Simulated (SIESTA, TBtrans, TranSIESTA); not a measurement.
# Transport through point contact of two Rh(111) tips, apexes (Rh and Rh) 3.06 Å apart as built, 3 x 3 cell (relaxed at zero bias, lead layers held)

The experiment to be met: low-temperature conductance histograms of Rh, Pd, Ir and Pt show a single peak, centred between 1.5 and 2.5 G0, taken as a one-atom contact (Quantum properties of atomic-sized conductors (review, 2002), arXiv cond-mat/0208239). Which level of theory is enough for the transmission of point contact of two Rh(111) tips, apexes (Rh and Rh) 3.06 Å apart as built, 3 x 3 cell (relaxed at zero bias, lead layers held)? The current runs along the third cell vector; the first and last atoms are layers of the leads.

Method: PBE, numerical atomic orbitals (SZP), PseudoDojo norm-conserving files converted to PSML; other levels are named step by step, in the first sound run; inputs show where later runs differ, in SIESTA 5.4.2, TBtrans 5.4.2 and TranSIESTA 5.4.2.

This is a report of a sequence of runs, with most program output left out.

### 1. Starting point

The cell holds 71 atoms: 71 Rh. Its edges and angles: a = 8.125 Å, b = 8.125 Å, c = 24.951 Å, α = 90.0°, β = 90.0°, γ = 60.0°. Regions: left electrode layer, 27 atoms (27 Rh); scattering region, 17 atoms (17 Rh); right electrode layer, 27 atoms (27 Rh). The structure's axis is c.

### 2. Relaxation with the leads held

Contact distances set the coupling to the leads, so they are relaxed before any transport step; the lead layers are held so that they stay copies of the electrode cell.

RELAX.fdf reads:

```
SystemLabel RELAX
NumberOfAtoms 71
NumberOfSpecies 1
%block ChemicalSpeciesLabel
  1 45 Rh
%endblock ChemicalSpeciesLabel
LatticeConstant 1.0 Ang
%block LatticeVectors
  8.124657 0.000000 0.000000
  4.062328 7.036159 0.000000
  0.000000 0.000000 24.951390
%endblock LatticeVectors
AtomicCoordinatesFormat Ang
%block AtomicCoordinatesAndAtomicSpecies
  0.000000 0.000000 1.105626 1
  1.354109 2.345386 1.105626 1
  2.708219 4.690773 1.105626 1
  2.708219 0.000000 1.105626 1
  4.062328 2.345386 1.105626 1
  5.416438 4.690773 1.105626 1
  5.416438 0.000000 1.105626 1
  6.770547 2.345386 1.105626 1
  8.124657 4.690773 1.105626 1
  1.354109 0.781795 3.316877 1
  2.708219 3.127182 3.316877 1
  4.062328 5.472568 3.316877 1
  4.062328 0.781795 3.316877 1
  5.416438 3.127182 3.316877 1
  6.770547 5.472568 3.316877 1
  6.770547 0.781795 3.316877 1
  8.124657 3.127182 3.316877 1
  9.478766 5.472568 3.316877 1
  2.708219 1.563591 5.528129 1
  4.062328 3.908977 5.528129 1
  5.416438 6.254364 5.528129 1
  5.416438 1.563591 5.528129 1
  6.770547 3.908977 5.528129 1
  8.124657 6.254364 5.528129 1
  8.124657 1.563591 5.528129 1
  9.478766 3.908977 5.528129 1
  10.832876 6.254364 5.528129 1
  5.416438 4.690773 7.739380 1
  4.062328 2.345386 7.739380 1
  6.770547 2.345386 7.739380 1
  5.416438 3.127182 9.840069 1
  5.416438 3.127182 12.900069 1
  5.416438 4.690773 15.000758 1
  4.062328 2.345386 15.000758 1
  6.770547 2.345386 15.000758 1
  2.708219 1.563591 17.212010 1
  4.062328 3.908977 17.212010 1
  5.416438 6.254364 17.212010 1
  5.416438 1.563591 17.212010 1
  6.770547 3.908977 17.212010 1
  8.124657 6.254364 17.212010 1
  8.124657 1.563591 17.212010 1
  9.478766 3.908977 17.212010 1
  10.832876 6.254364 17.212010 1
  0.000000 0.000000 19.423261 1
  1.354109 2.345386 19.423261 1
  2.708219 4.690773 19.423261 1
  2.708219 0.000000 19.423261 1
  4.062328 2.345386 19.423261 1
  5.416438 4.690773 19.423261 1
  5.416438 0.000000 19.423261 1
  6.770547 2.345386 19.423261 1
  8.124657 4.690773 19.423261 1
  1.354109 0.781795 21.634513 1
  2.708219 3.127182 21.634513 1
  4.062328 5.472568 21.634513 1
  4.062328 0.781795 21.634513 1
  5.416438 3.127182 21.634513 1
  6.770547 5.472568 21.634513 1
  6.770547 0.781795 21.634513 1
  8.124657 3.127182 21.634513 1
  9.478766 5.472568 21.634513 1
  2.708219 1.563591 23.845764 1
  4.062328 3.908977 23.845764 1
  5.416438 6.254364 23.845764 1
  5.416438 1.563591 23.845764 1
  6.770547 3.908977 23.845764 1
  8.124657 6.254364 23.845764 1
  8.124657 1.563591 23.845764 1
  9.478766 3.908977 23.845764 1
  10.832876 6.254364 23.845764 1
%endblock AtomicCoordinatesAndAtomicSpecies
XC.Functional GGA
XC.Authors PBE
PAO.BasisSize SZP
PAO.EnergyShift 0.01 Ry
PAO.SplitNorm 0.15
Mesh.Cutoff 300 Ry
ElectronicTemperature 800 K
Spin non-polarized
MaxSCFIterations 70
SCF.MustConverge true
SCF.DM.Tolerance 0.0002
SCF.H.Tolerance 0.002 eV
SCF.Mixer.Method Pulay
SCF.Mixer.Weight 0.05
SCF.Mixer.History 10
WriteMullikenPop 1
%block kgrid.MonkhorstPack
  4 0 0 0.0
  0 4 0 0.0
  0 0 2 0.0
%endblock kgrid.MonkhorstPack
MD.TypeOfRun Broyden
MD.Steps 30
MD.MaxForceTol 0.05 eV/Ang
MD.MaxDispl 0.15 Ang
Geometry.Must.Converge false
WriteForces true
WriteMDXmol true
%block Geometry.Constraints
  atom [1 -- 27]
  atom [36 -- 71]
%endblock Geometry.Constraints
```

Run with:

```bash
OMP_NUM_THREADS=1 mpirun -n 8 siesta RELAX.fdf > relax.out
```

The job ended after 46 min (8 MPI ranks of Arm Neoverse V2, shared host; peak memory 2.2 GiB).

Relaxation path:

| step | energy less that of the first step (eV) |
| --- | --- |
| 1 | 0.0000 |
| 2 | -0.2186 |
| 3 | -0.4427 |
| 4 | -0.3985 |
| 5 | -0.4857 |
| 6 | -0.4838 |
| 7 | -0.4936 |
| 8 | -0.5017 |
| 9 | -0.5032 |

The atoms that moved most (Å):

```csv
atom,dx,dy,dz,length
Rh32,0.001,0.001,0.119,0.119
Rh31,0.003,0.002,-0.110,0.111
Rh35,-0.051,0.030,0.086,0.104
Rh33,0.000,-0.059,0.086,0.104
Rh34,0.053,0.030,0.083,0.103
Rh29,0.054,0.031,-0.079,0.100
Rh28,0.001,-0.065,-0.075,0.099
Rh30,-0.056,0.033,-0.075,0.099
```

Numbers from this step:

| Item | Value |
| --- | --- |
| free energy | -226495.7412 eV |
| Fermi energy | -3.581 eV |
| orbitals | 923 |
| largest force component on a free atom | 0.02041 eV/Å |
| geometry steps | 10 |

The path lists 9 of the run's 10 geometries; the energy of the last one is missing from the table. From the first geometry to the last the energy changes by -0.504 eV.

### 3. One principal layer of the lead

This step: PBE, numerical atomic orbitals (SZP), PseudoDojo norm-conserving files converted to PSML; periodic bulk run (SIESTA 5.4.2).

System of this step: principal layer of the lead. The cell holds 27 atoms: 27 Rh. Cell: a = 8.125 Å, b = 8.125 Å, c = 6.634 Å, α = 90.0°, β = 90.0°, γ = 60.0°. The structure's axis is c.

First the electrode alone: a periodic run of one principal layer, saved for the self-energies. Its Fermi level is the reference for all that follows.

ELEC.fdf reads:

```
SystemLabel ELEC
NumberOfAtoms 27
NumberOfSpecies 1
%block ChemicalSpeciesLabel
  1 45 Rh
%endblock ChemicalSpeciesLabel
LatticeConstant 1.0 Ang
%block LatticeVectors
  8.124657 0.000000 0.000000
  4.062328 7.036159 0.000000
  0.000000 0.000000 6.633755
%endblock LatticeVectors
AtomicCoordinatesFormat Ang
%block AtomicCoordinatesAndAtomicSpecies
  0.000000 0.000000 1.105626 1
  1.354109 2.345386 1.105626 1
  2.708219 4.690773 1.105626 1
  2.708219 0.000000 1.105626 1
  4.062328 2.345386 1.105626 1
  5.416438 4.690773 1.105626 1
  5.416438 0.000000 1.105626 1
  6.770547 2.345386 1.105626 1
  8.124657 4.690773 1.105626 1
  1.354109 0.781795 3.316877 1
  2.708219 3.127182 3.316877 1
  4.062328 5.472568 3.316877 1
  4.062328 0.781795 3.316877 1
  5.416438 3.127182 3.316877 1
  6.770547 5.472568 3.316877 1
  6.770547 0.781795 3.316877 1
  8.124657 3.127182 3.316877 1
  9.478766 5.472568 3.316877 1
  2.708219 1.563591 5.528129 1
  4.062328 3.908977 5.528129 1
  5.416438 6.254364 5.528129 1
  5.416438 1.563591 5.528129 1
  6.770547 3.908977 5.528129 1
  8.124657 6.254364 5.528129 1
  8.124657 1.563591 5.528129 1
  9.478766 3.908977 5.528129 1
  10.832876 6.254364 5.528129 1
%endblock AtomicCoordinatesAndAtomicSpecies
XC.Functional GGA
XC.Authors PBE
PAO.BasisSize SZP
PAO.EnergyShift 0.01 Ry
PAO.SplitNorm 0.15
Mesh.Cutoff 300 Ry
ElectronicTemperature 300 K
Spin non-polarized
MaxSCFIterations 200
SCF.MustConverge true
SCF.DM.Tolerance 0.0001
SCF.H.Tolerance 0.001 eV
SCF.Mixer.Method Pulay
SCF.Mixer.Weight 0.05
SCF.Mixer.History 10
WriteMullikenPop 1
%block kgrid.MonkhorstPack
  4 0 0 0.0
  0 4 0 0.0
  0 0 14 0.0
%endblock kgrid.MonkhorstPack
Diag.ParallelOverK true
TS.HS.Save true
TS.DE.Save true
```

Run with:

```bash
OMP_NUM_THREADS=1 mpirun -n 8 siesta ELEC.fdf > periodic.lead.out
```

Elapsed: 41 s, on 8 MPI ranks; peak memory 1.8 GiB.

This step gave:

```
free energy                                    : -86142.7372 eV
Fermi energy                                   : -3.174 eV
orbitals                                       : 351
largest coupling past the next principal layer : 0 eV
```

SIESTA lists orbital radii in bohr. The longest on the lead's atoms, 7.30 bohr, is 3.86 Å, so two such orbitals overlap up to 7.72 Å; the nearest atoms of layers two apart are 8.98 Å apart. The projectors of the pseudopotentials let the Hamiltonian reach a little farther than the overlap.

A principal layer may touch only the next one. The stored Hamiltonian has no element past the next layer.

### 4. The junction at zero bias, case PBE, SZP, periodic

This step: PBE, numerical atomic orbitals (SZP), PseudoDojo norm-conserving files converted to PSML; periodic run of the junction (SIESTA 5.4.2).

System of this step: point contact of two Rh(111) tips, apexes (Rh and Rh) 3.06 Å apart as built, 3 x 3 cell as built, then relaxed. The cell holds 71 atoms: 71 Rh. Its edges and angles: a = 8.125 Å, b = 8.125 Å, c = 24.951 Å, α = 90.0°, β = 90.0°, γ = 60.0°. Regions: left electrode layer, 27 atoms (27 Rh); scattering region, 17 atoms (17 Rh); right electrode layer, 27 atoms (27 Rh). The structure's axis is c.

The junction runs as a periodic cell, and its Hamiltonian is saved for the transmission.

DEV.fdf reads:

```
SystemLabel DEV
NumberOfAtoms 71
NumberOfSpecies 1
%block ChemicalSpeciesLabel
  1 45 Rh
%endblock ChemicalSpeciesLabel
LatticeConstant 1.0 Ang
%block LatticeVectors
  8.124657 0.000000 0.000000
  4.062328 7.036159 0.000000
  0.000000 0.000000 24.951390
%endblock LatticeVectors
AtomicCoordinatesFormat Ang
%block AtomicCoordinatesAndAtomicSpecies
  0.000000 0.000000 1.105626 1
  1.354109 2.345386 1.105626 1
  2.708219 4.690773 1.105626 1
  2.708219 0.000000 1.105626 1
  4.062328 2.345386 1.105626 1
  5.416438 4.690773 1.105626 1
  5.416438 0.000000 1.105626 1
  6.770547 2.345386 1.105626 1
  8.124657 4.690773 1.105626 1
  1.354109 0.781795 3.316877 1
  2.708219 3.127182 3.316877 1
  4.062328 5.472568 3.316877 1
  4.062328 0.781795 3.316877 1
  5.416438 3.127182 3.316877 1
  6.770547 5.472568 3.316877 1
  6.770547 0.781795 3.316877 1
  8.124657 3.127182 3.316877 1
  9.478766 5.472568 3.316877 1
  2.708219 1.563591 5.528129 1
  4.062328 3.908977 5.528129 1
  5.416438 6.254364 5.528129 1
  5.416438 1.563591 5.528129 1
  6.770547 3.908977 5.528129 1
  8.124657 6.254364 5.528129 1
  8.124657 1.563591 5.528129 1
  9.478766 3.908977 5.528129 1
  10.832876 6.254364 5.528129 1
  5.417059 4.625603 7.664321 1
  4.116056 2.376406 7.660612 1
  6.714419 2.378509 7.664321 1
  5.419316 3.128844 9.729581 1
  5.417550 3.127825 13.018813 1
  5.416756 4.631607 15.086708 1
  4.114894 2.375737 15.084029 1
  6.719465 2.375258 15.086710 1
  2.708219 1.563591 17.212010 1
  4.062328 3.908977 17.212010 1
  5.416438 6.254364 17.212010 1
  5.416438 1.563591 17.212010 1
  6.770547 3.908977 17.212010 1
  8.124657 6.254364 17.212010 1
  8.124657 1.563591 17.212010 1
  9.478766 3.908977 17.212010 1
  10.832876 6.254364 17.212010 1
  0.000000 0.000000 19.423261 1
  1.354109 2.345386 19.423261 1
  2.708219 4.690773 19.423261 1
  2.708219 0.000000 19.423261 1
  4.062328 2.345386 19.423261 1
  5.416438 4.690773 19.423261 1
  5.416438 0.000000 19.423261 1
  6.770547 2.345386 19.423261 1
  8.124657 4.690773 19.423261 1
  1.354109 0.781795 21.634513 1
  2.708219 3.127182 21.634513 1
  4.062328 5.472568 21.634513 1
  4.062328 0.781795 21.634513 1
  5.416438 3.127182 21.634513 1
  6.770547 5.472568 21.634513 1
  6.770547 0.781795 21.634513 1
  8.124657 3.127182 21.634513 1
  9.478766 5.472568 21.634513 1
  2.708219 1.563591 23.845764 1
  4.062328 3.908977 23.845764 1
  5.416438 6.254364 23.845764 1
  5.416438 1.563591 23.845764 1
  6.770547 3.908977 23.845764 1
  8.124657 6.254364 23.845764 1
  8.124657 1.563591 23.845764 1
  9.478766 3.908977 23.845764 1
  10.832876 6.254364 23.845764 1
%endblock AtomicCoordinatesAndAtomicSpecies
XC.Functional GGA
XC.Authors PBE
PAO.BasisSize SZP
PAO.EnergyShift 0.01 Ry
PAO.SplitNorm 0.15
Mesh.Cutoff 300 Ry
ElectronicTemperature 300 K
Spin non-polarized
MaxSCFIterations 200
SCF.MustConverge true
SCF.DM.Tolerance 0.0001
SCF.H.Tolerance 0.001 eV
SCF.Mixer.Method Pulay
SCF.Mixer.Weight 0.05
SCF.Mixer.History 10
WriteMullikenPop 1
%block kgrid.MonkhorstPack
  4 0 0 0.0
  0 4 0 0.0
  0 0 2 0.0
%endblock kgrid.MonkhorstPack
%block TS.Elecs
  Left
  Right
%endblock TS.Elecs
%block TS.Elec.Left
  HS ELEC.TSHS
  chemical-potential Left
  semi-inf-direction -A3
  electrode-position 1
  bulk false
  Eta 0.0001 eV
  Out-of-core true
  tbt.Out-of-core false
%endblock TS.Elec.Left
%block TS.Elec.Right
  HS ELEC.TSHS
  chemical-potential Right
  semi-inf-direction +A3
  electrode-position end -1
  bulk false
  Eta 0.0001 eV
  Out-of-core true
  tbt.Out-of-core false
%endblock TS.Elec.Right
%block TS.ChemPots
  Left
  Right
%endblock TS.ChemPots
%block TS.ChemPot.Left
  mu V/2
  contour.eq
    begin
      C-Left
      T-Left
    end
%endblock TS.ChemPot.Left
%block TS.Contour.C-Left
  part circle
  from -100.0 eV + V/2 to -10 kT + V/2
  points 40
  method g-legendre
%endblock TS.Contour.C-Left
%block TS.Contour.T-Left
  part tail
  from prev to inf
  points 10
  method g-fermi
%endblock TS.Contour.T-Left
%block TS.ChemPot.Right
  mu -V/2
  contour.eq
    begin
      C-Right
      T-Right
    end
%endblock TS.ChemPot.Right
%block TS.Contour.C-Right
  part circle
  from -100.0 eV - V/2 to -10 kT - V/2
  points 40
  method g-legendre
%endblock TS.Contour.C-Right
%block TS.Contour.T-Right
  part tail
  from prev to inf
  points 10
  method g-fermi
%endblock TS.Contour.T-Right
TS.Elecs.Neglect.Principal true
TS.Contours.Eq.Pole 2.5 eV
%block TS.Contours.nEq
  neq
%endblock TS.Contours.nEq
%block TS.Contour.nEq.neq
  part line
  from -|V|/2 - 5 kT to |V|/2 + 5 kT
  delta 0.02 eV
  method mid-rule
%endblock TS.Contour.nEq.neq
SaveElectrostaticPotential true
DM.UseSaveDM true
SolutionMethod diagon
TS.HS.Save true
```

Run with:

```bash
OMP_NUM_THREADS=1 mpirun -n 8 siesta DEV.fdf > periodic.scf0.out
```

The job ended after 7.7 min (8 MPI ranks; peak memory 2.2 GiB).

This step gave:

| Item | Value |
| --- | --- |
| free energy | -226494.9953 eV |
| Fermi energy | -3.579 eV |
| orbitals | 923 |

This run is periodic; the leads' self-energies come in only at the next step. The largest force on an atom between the electrode layers is 0.70 eV/Å; atoms there that the relaxation held count too.

### 5. T(E) at 0 V, case PBE, SZP, periodic

This step: PBE, numerical atomic orbitals (SZP), PseudoDojo norm-conserving files converted to PSML; Hamiltonian of the periodic cell between leads' self-energies (TBtrans 5.4.2).

T(E) comes from the Green function of the saved Hamiltonian with both leads attached, energy by energy.

TBT.fdf reads:

```
TS.Voltage 0 eV
TBT.HS DEV.TSHS
%block TBT.k
  4 0 0 0.0
  0 4 0 0.0
  0 0 1 0.0
%endblock TBT.k
%block TBT.Contour.line
  from -1.02 eV to 1.02 eV
  delta 0.04 eV
  method mid-rule
%endblock TBT.Contour.line
TBT.T.Bulk true
TBT.DOS.Gf true
TBT.T.Eig 5
TBT.Elecs.Eta 0.0001 eV
%include DEV.fdf
```

Run with:

```bash
OMP_NUM_THREADS=1 mpirun -n 8 tbtrans TBT.fdf > periodic.tbt0.out
```

Run time: 4.6 min. Hardware: 8 MPI ranks; peak memory 0.85 GiB.

Numbers from this step:

| Item | Value |
| --- | --- |
| transmission at the Fermi level | 1.144 |
| open channels of the lead | 14.62 |
| conductance | 1.166 G₀ |

One spin. Transmission against energy, zero at the Fermi level:

| energy (eV) | transmission |
| --- | --- |
| -1.000 | 0.950 |
| -0.960 | 1.01 |
| -0.880 | 1.02 |
| -0.840 | 1.02 |
| -0.800 | 0.984 |
| -0.720 | 0.916 |
| -0.680 | 1.09 |
| -0.640 | 1.11 |
| -0.560 | 0.962 |
| -0.520 | 0.954 |
| -0.440 | 1.04 |
| -0.400 | 1.04 |
| -0.360 | 1.16 |
| -0.320 | 1.32 |
| -0.280 | 1.16 |
| -0.240 | 1.10 |
| -0.200 | 1.01 |
| -0.120 | 1.12 |
| -0.080 | 1.12 |
| -0.040 | 1.06 |
| 0.000 | 1.14 |
| 0.040 | 1.21 |
| 0.080 | 1.41 |
| 0.120 | 1.56 |
| 0.200 | 1.67 |
| 0.240 | 2.07 |
| 0.280 | 2.43 |
| 0.320 | 2.57 |
| 0.360 | 2.55 |
| 0.400 | 2.42 |
| 0.440 | 2.27 |
| 0.520 | 1.34 |
| 0.560 | 1.14 |
| 0.640 | 1.06 |
| 0.680 | 1.05 |
| 0.720 | 1.03 |
| 0.800 | 0.975 |
| 0.840 | 0.940 |
| 0.880 | 0.934 |
| 0.960 | 0.913 |
| 1.000 | 0.912 |

At the mean Fermi level; k in fractions of b1, b2. Transmission by k:

```
   k1         k2  weight       t
-0.25  -2.40e-17   0.125   1.363
    0          0  0.0625  0.9321
  0.5   4.80e-17  0.0625   1.384
-0.25       0.25   0.125  0.8388
    0       0.25   0.125   1.363
 0.25       0.25   0.125   1.361
  0.5       0.25   0.125  0.8399
-0.25        0.5   0.125  0.8399
    0        0.5  0.0625   1.383
  0.5        0.5  0.0625   1.387
```

One spin. Table of open channels of the lead by energy, zero at the Fermi level:

| energy (eV) | open channels of the lead |
| --- | --- |
| -1.000 | 17.7 |
| -0.920 | 16.5 |
| -0.800 | 15.7 |
| -0.720 | 14.2 |
| -0.600 | 15.7 |
| -0.520 | 15.7 |
| -0.440 | 17.6 |
| -0.320 | 16.9 |
| -0.240 | 15.7 |
| -0.160 | 16.1 |
| -0.040 | 15.4 |
| 0.000 | 14.6 |
| 0.040 | 15.4 |
| 0.160 | 18.4 |
| 0.240 | 18.7 |
| 0.320 | 17.2 |
| 0.440 | 16.1 |
| 0.520 | 15.8 |
| 0.600 | 10.9 |
| 0.720 | 8.30 |
| 0.800 | 6.43 |
| 0.920 | 5.06 |
| 1.000 | 5.06 |

Table of eigenchannel transmission by energy, zero at the Fermi level:

```
energy (eV)  channel 1  channel 2  channel 3  channel 4  channel 5
     -1.000      0.878     0.0499     0.0166    0.00508     2.9e-4
     -0.920      0.958     0.0469     0.0135    0.00522     4.4e-4
     -0.800      0.884     0.0625     0.0305    0.00542     5.8e-4
     -0.680      0.836      0.163     0.0821    0.00945     5.1e-4
     -0.600      0.765      0.169     0.0956     0.0238    0.00112
     -0.520      0.587      0.180      0.119     0.0655    0.00211
     -0.400      0.514      0.268      0.178     0.0748    0.00297
     -0.280      0.638      0.304      0.197     0.0200    0.00222
     -0.200      0.719      0.167      0.110     0.0116    0.00154
     -0.120      0.857      0.148      0.108    0.00584     8.8e-4
      0.000      0.846      0.192      0.102    0.00297     3.7e-4
      0.120      0.932      0.429      0.201    0.00168     2.8e-4
      0.200      0.825      0.494      0.346    0.00174     2.8e-4
      0.280      0.953      0.799      0.678    0.00122     2.1e-4
      0.400      0.968      0.841      0.612     8.0e-4     3.3e-4
      0.520      0.970      0.235      0.133     3.1e-4     1.7e-4
      0.600      0.984     0.0669     0.0311     1.7e-4     2.4e-5
      0.680      0.987     0.0439     0.0154     1.2e-4     1.4e-5
      0.800      0.947     0.0233    0.00500     8.5e-5     9.5e-7
      0.920      0.901     0.0155    0.00552     1.1e-5     1.8e-7
      1.000      0.891     0.0147    0.00576     6.2e-6     1.1e-7
```

The conductance is 1.17 G0. The largest eigenchannels at the Fermi level pass 0.85, 0.19 and 0.10 (means over the transverse mesh). By hand: With G0 = 2e²/h = 77.48 µS, G = 1.17 × 77.48 µS = 90.3 µS, a resistance of 11.1 kΩ a cell.

### 6. Self-consistent junction, 0 V, case basis SZ

This step: PBE, numerical atomic orbitals (SZ), PseudoDojo norm-conserving files converted to PSML; periodic run of the junction (SIESTA 5.4.2).

Changed here: basis SZ. A smaller basis is cheaper as a rule and a larger one more complete; the conductance shows what that is worth. The electrode was run again at this level first.

DEV.fdf, as its differences from that of step 4:

```diff
@@ -88,3 +88,3 @@
 XC.Authors PBE
-PAO.BasisSize SZP
+PAO.BasisSize SZ
 PAO.EnergyShift 0.01 Ry
```

Run with:

```bash
OMP_NUM_THREADS=1 mpirun -n 8 siesta DEV.fdf > sz.scf0.out
```

Wall time 4.2 min (8 MPI ranks); peak memory 1.8 GiB.

[end of part 1 of 2]

[Logs are printed without paths, hosts, clocks, repeated set-up lines and the standing remarks that a program may print on its own settings, such as how far it seeks lower states.]

[Hosts, paths, dates, database ids (printed as entryN), source tags and the programs' standing remarks are cut or masked in the printed files.]
